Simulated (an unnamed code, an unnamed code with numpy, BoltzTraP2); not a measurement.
# Carriers in CaC2, part 4 of 4

Aim: where do the bands of CaC2 have their extrema, how heavy are electrons and holes, and what Seebeck coefficient follows?

unnamed code; DFT PBEsol, scalar-relativistic, plane waves, PAW.

So far. Step 8 (Curvature at the band edges): The refined gap is 2.152 eV, 33 meV under the value on the ground-state mesh, which misses an extremum. Step 9 (Transport from the interpolated bands): The thermal density-of-states mass of electrons, 0.67 mₑ, agrees with 0.67 mₑ from the curvature and the valley count.

**10. BoltzTraP2**

BoltzTraP2 reads the same dense bands, as an independent check.

This step: DFT PBEsol, scalar-relativistic, plane waves, PAW; rigid bands, constant relaxation time (BoltzTraP2 26.3.1).

Command:

```sh
$ btp2 -vv -n 2 interpolate -m 5 -e -0.11 -E 0.11 boltztrap.boltztrap
$ btp2 -vv -n 2 integrate interpolation.bt2 300:801:250
```

Numbers of over 12 decimals in the logs are rounded to 6 here.

The log of the run:

```text
[... loader messages cut ...]
INFO    │ successfully loaded a VASP calculation
INFO    │ Fermi energy: 0.205010
INFO    │ Number of independent second-order linear response tensors: 3
INFO    │ Nvalence (before BANDANA) = 18.0
INFO    │ BANDANA output
INFO    │ 6 0.057398 0.130307 True
INFO    │ 7 0.094334 0.145365 True
INFO    │ 8 0.128787 0.165253 True
INFO    │ 9 0.244767 0.356897 True
INFO    │ 10 0.294649 0.396486 True
INFO    │ Nvalence (after BANDANA chops off low and high lying bands) = 6.0
INFO    │ there are 280 irreducible k points in the input
INFO    │ 1400 irreducible k points have been requested
INFO    │ 8 unique rotations
INFO    │ 11200 total k points in the sphere
INFO    │ 1554 irreducible k points have been generated
INFO    │ the interpolation took 0.213 s
INFO    │ about to save the results to <dir>
INFO    │ saving the results took 0.0458 s
INFO    │ successfully loaded a BT2 calculation
INFO    │ Fermi energy: 0.205010
INFO    │ sucessfully loaded interpolation.bt2
INFO    │ rebuilding the bands took 0.2 s
INFO    │ computing the DOS took 0.089 s
INFO    │ smoothing the DOS took 0.000691 s
INFO    │ Temperatures: [300. 550. 800.]
INFO    │ Fermi level from DFT: 0.205010
INFO    │ Refined Fermi level: 0.205015
INFO    │ Intrinsic chemical potential for each T: [0.20501532 0.20501532 0.20501532]
INFO    │ Chemical potentials: [0.08094734 0.08142179 0.08189623 0.08237068 0.08284513 0.08331958
INFO    │  ...
INFO    │ computing the FD moments took 0.213 s
INFO    │ trace output file: interpolation.trace
INFO    │ conductivity/seebeck output file: interpolation.condtens
INFO    │ Hall coefficient output file: interpolation.halltens
INFO    │ JSON output file: interpolation.btj
```

Wall time 4.3 s (2 threads of Arm Neoverse V1, shared host); peak memory 0.41 GiB.

Resolved: 1.6 or more steps of the interpolation mesh to the thermal or Fermi wavevector, and some 400 points in the thermal shell; interpolated between the rows of .condtens and .halltens to the stated doping. Transport, by row:

```
T (K)  doping (cm^-3, + holes)  mu - E_VBM (eV)  S x (uV/K)  S y (uV/K)  S z (uV/K)  sigma/tau x (1/(Ω m s))  sigma/tau y (1/(Ω m s))  sigma/tau z (1/(Ω m s))  kappa_e/tau x (W/(m K s))  kappa_e/tau y (W/(m K s))  kappa_e/tau z (W/(m K s))  R_H xyz, B along z (cm³/C)  resolved by the mesh
  300                 -1.00e21            2.536       -51.9       -46.1         -45                  1.94e19                  3.47e19                  6.39e19                    1.36e14                    2.39e14                    4.59e14                    -0.00343                    no
  300                 -3.00e20             2.37       -54.7       -47.5       -59.3                  5.22e18                  1.13e19                  1.96e19                    4.13e13                    8.68e13                    1.44e14                     -0.0193                    no
  300                 -1.00e20            2.258       -93.9       -89.2       -94.5                  1.84e18                  4.23e18                  6.81e18                    1.25e13                    2.79e13                    4.46e13                     -0.0612                    no
  300                 -3.00e19             2.19      -159.6        -163      -170.6                  6.01e17                  1.37e18                  2.09e18                    3.61e12                    7.88e12                    1.22e13                      -0.203                    no
  300                 -1.00e19             2.15      -243.8      -249.5      -256.5                  2.08e17                  4.63e17                  6.93e17                    1.15e12                    2.51e12                    3.97e12                      -0.612                    no
  300                 -1.00e18            2.085      -438.8        -445      -449.9                  2.10e16                  4.61e16                  6.89e16                    1.11e11                    2.42e11                    3.90e11                       -6.21                    no
  300                  1.00e18           0.1144       599.8       604.1       593.6                  1.47e16                  4.99e16                  9.35e15                    8.08e10                    2.87e11                    4.72e10                        6.12                    no
  300                  1.00e19           0.0539       402.3       406.6         396                  1.47e17                  4.99e17                  9.33e16                    8.12e11                    2.89e12                    4.73e11                       0.611                    no
  300                  3.00e19           0.0234       309.5       313.9       303.1                  4.41e17                  1.50e18                  2.79e17                    2.45e12                    8.76e12                    1.42e12                       0.204                    no
  300                  1.00e20          -0.0147       211.6       216.8         205                  1.46e18                  4.98e18                  9.14e17                    8.38e12                    3.00e13                    4.78e12                      0.0611                    no
  300                  3.00e20          -0.0615       132.5       138.2       123.3                  4.26e18                  1.49e19                  2.61e18                    2.65e13                    9.44e13                    1.45e13                      0.0204                    no
  300                  1.00e21          -0.1461        71.7        76.5        54.2                  1.31e19                  4.90e19                  7.11e18                    9.03e13                    3.26e14                    4.33e13                     0.00599                    no
  550                 -1.00e21            2.523       -91.4         -79       -83.1                  1.89e19                  3.34e19                  6.24e19                    2.50e14                    4.44e14                    8.41e14                    -0.00314                    no
  550                 -3.00e20            2.354      -114.8      -100.4      -109.3                  5.35e18                  1.12e19                  1.94e19                    8.24e13                    1.58e14                    2.80e14                     -0.0177                    no
  550                 -1.00e20             2.24        -161      -152.4      -160.3                  1.83e18                  4.07e18                  6.68e18                    2.49e13                    5.00e13                    8.61e13                     -0.0588                    no
  550                 -3.00e19            2.156      -243.4      -238.8      -247.4                  5.68e17                  1.28e18                  2.04e18                    7.08e12                    1.43e13                    2.41e13                        -0.2                    no
  550                 -1.00e19            2.095      -331.5      -328.5      -337.3                  1.92e17                  4.32e17                  6.81e17                    2.31e12                    4.66e12                    7.81e12                      -0.604                    no
  550                 -1.00e18            1.982        -527      -524.8      -533.5                  1.94e16                  4.34e16                  6.82e16                    2.28e11                    4.60e11                    7.70e11                       -6.06                    no
  550                  1.00e18           0.2566       683.3       690.3       664.9                  1.38e16                  4.87e16                  8.08e15                    1.42e11                    5.18e11                    6.69e10                        6.11                   yes
  550                  1.00e19           0.1468       485.3       492.3       466.9                  1.38e17                  4.87e17                  8.06e16                    1.42e12                    5.20e12                    6.75e11                       0.611                   yes
  550                  3.00e19           0.0934       391.5       398.5       372.8                  4.13e17                  1.46e18                  2.41e17                    4.27e12                    1.56e13                    2.03e12                       0.203                   yes
  550                  1.00e20           0.0316       290.6       297.6       271.2                  1.37e18                  4.86e18                  7.88e17                    1.43e13                    5.25e13                    6.77e12                       0.061                   yes
  550                  3.00e20          -0.0333         204       210.6       182.2                  4.01e18                  1.44e19                  2.24e18                    4.35e13                    1.60e14                    2.03e13                      0.0203                   yes
  550                  1.00e21          -0.1294       124.3         129        97.4                  1.25e19                  4.66e19                  6.21e18                    1.45e14                    5.36e14                    6.72e13                     0.00605                   yes
  800                 -1.00e21            2.505      -120.8      -106.7      -113.2                  1.88e19                  3.27e19                  6.16e19                    3.45e14                    6.10e14                    1.16e15                    -0.00272                   yes
  800                 -3.00e20            2.329      -168.1      -148.6      -158.9                  5.44e18                  1.09e19                  1.92e19                    1.20e14                    2.22e14                    4.03e14                     -0.0156                    no
  800                 -1.00e20            2.207      -226.9      -210.4      -221.5                  1.83e18                  3.88e18                  6.56e18                    4.01e13                    7.47e13                    1.33e14                     -0.0537                   yes
  800                 -3.00e19            2.104      -314.8      -300.8      -312.3                  5.56e17                  1.20e18                  1.99e18                    1.18e13                    2.20e13                    3.90e13                      -0.186                   yes
  800                 -1.00e19            2.022      -404.6      -391.6      -403.1                  1.87e17                  4.05e17                  6.65e17                    3.91e12                    7.28e12                    1.28e13                      -0.564                   yes
  800                 -1.00e18            1.861      -600.7      -588.2      -599.8                  1.87e16                  4.06e16                  6.66e16                    3.88e11                    7.23e11                    1.27e12                       -5.67                   yes
  800                  1.00e18           0.4182         739       745.2       718.7                  1.27e16                  4.61e16                  6.78e15                    1.84e11                    6.74e11                    9.90e10                        6.14                   yes
  800                  1.00e19            0.259       540.8       547.1       520.6                  1.27e17                  4.61e17                  6.77e16                    1.84e12                    6.74e12                    9.93e11                       0.613                   yes
  800                  3.00e19           0.1823       446.7       452.9       426.5                  3.80e17                  1.38e18                  2.02e17                    5.53e12                    2.02e13                    2.98e12                       0.204                   yes
  800                  1.00e20           0.0959       344.7       350.7       324.5                  1.26e18                  4.59e18                  6.64e17                    1.84e13                    6.73e13                    1.00e13                      0.0613                   yes
  800                  3.00e20           0.0108         255       260.5         235                  3.70e18                  1.36e19                  1.90e18                    5.50e13                    2.01e14                    3.04e13                      0.0204                   yes
  800                  1.00e21          -0.1014       166.3       170.1       150.6                  1.16e19                  4.35e19                  5.50e18                    1.78e14                    6.52e14                    1.04e14                      0.0061                   yes
```

**11. Transport again, with the gap or the interpolation changed**

Another number of star functions tests whether the interpolation has settled.

This step: DFT PBEsol, scalar-relativistic, plane waves, PAW (unnamed code with numpy post-processing).

Numbers from this step:

* hole density-of-states mass at 300 K: 2.21 m_e, all valleys
* electron density-of-states mass at 300 K: 0.68 m_e, all valleys; rough where light

Mean of the diagonal. Table of Seebeck coefficient by n-type doping:

```
n-type doping (cm^-3)  300 K (μV/K)  600 K (μV/K)  900 K (μV/K)
               1.0e17          -640          -741          -819
               1.0e18          -443          -543          -621
               3.0e18          -349          -449          -526
               1.0e19          -249          -347          -424
               3.0e19             -          -257          -333
               1.0e20             -          -171          -242
               3.0e20         -53.7          -119          -176
               1.0e21         -49.5         -90.6          -124
```

Mean of the diagonal. Seebeck coefficient against p-type doping:

```
p-type doping (cm^-3)  300 K (μV/K)  600 K (μV/K)  900 K (μV/K)
               1.0e17           798           891           952
               1.0e18           600           692           754
               3.0e18           505           598           659
               1.0e19           402           494           555
               3.0e19           309           400           461
               1.0e20           212           299           359
               3.0e20           132           210           268
               1.0e21          67.3           126           179
```

Settings: bands on 12×12×12 points, 685 star functions (2 a point), sums on 48×55×55; no shift of the gap.

For p-type 1e18 cm⁻³ at 900 K the Seebeck coefficient goes from 753 to 754 µV/K.

**12. Results**

```yaml
gap: 2.152 eV, indirect
valence_band_maximum: Γ–Y0 at 0.57
conduction_band_minimum: Γ
electron_masses_m: 0.385, 0.574, 1.35
hole_masses_m: 0.484, 1.95, 3.02
hole_valleys: 2
seebeck_coefficient_at_300_k_n_type_1e19_cm_minus3_x_y_z: -246, -248, -254 µV/K
seebeck_coefficient_at_300_k_p_type_1e19_cm_minus3_x_y_z: 403, 408, 396 µV/K
```

What this shows: CaC2 has an indirect gap of 2.15 eV at this level, from Γ–Y0 at 0.57 to Γ, with conductivity masses of 0.59 mₑ (from the curvature) for electrons and 1.0 mₑ for holes. The conduction valley is strongly anisotropic: its heaviest mass is 3.5 times its lightest. At 1e20 cm⁻³ and 300 K the power factor over τ is larger for holes, by a factor of 3.0; equal relaxation times are assumed, which favours heavy bands. Between 1e17 and 1e18 cm⁻³ the Seebeck coefficient of holes falls by 198 µV/K, the (k/e) ln 10 = 198 µV/K a decade of a non-degenerate gas. Semilocal functionals usually give gaps that are too small, and light masses that are too light along with them. Principal masses come from a fit over all directions and scatter against single directions by up to about 15 % where the bands are not parabolic.

[Launcher and loader lines and one remark on files are left out of these logs.]

[Logs are printed without paths, hosts, clocks, repeated set-up lines and the standing remarks that a program may print on its own settings, such as how far it seeks lower states.]

[Hosts, paths, dates, database ids (printed as entryN), source tags and the programs' standing remarks are cut or masked in the printed files.]
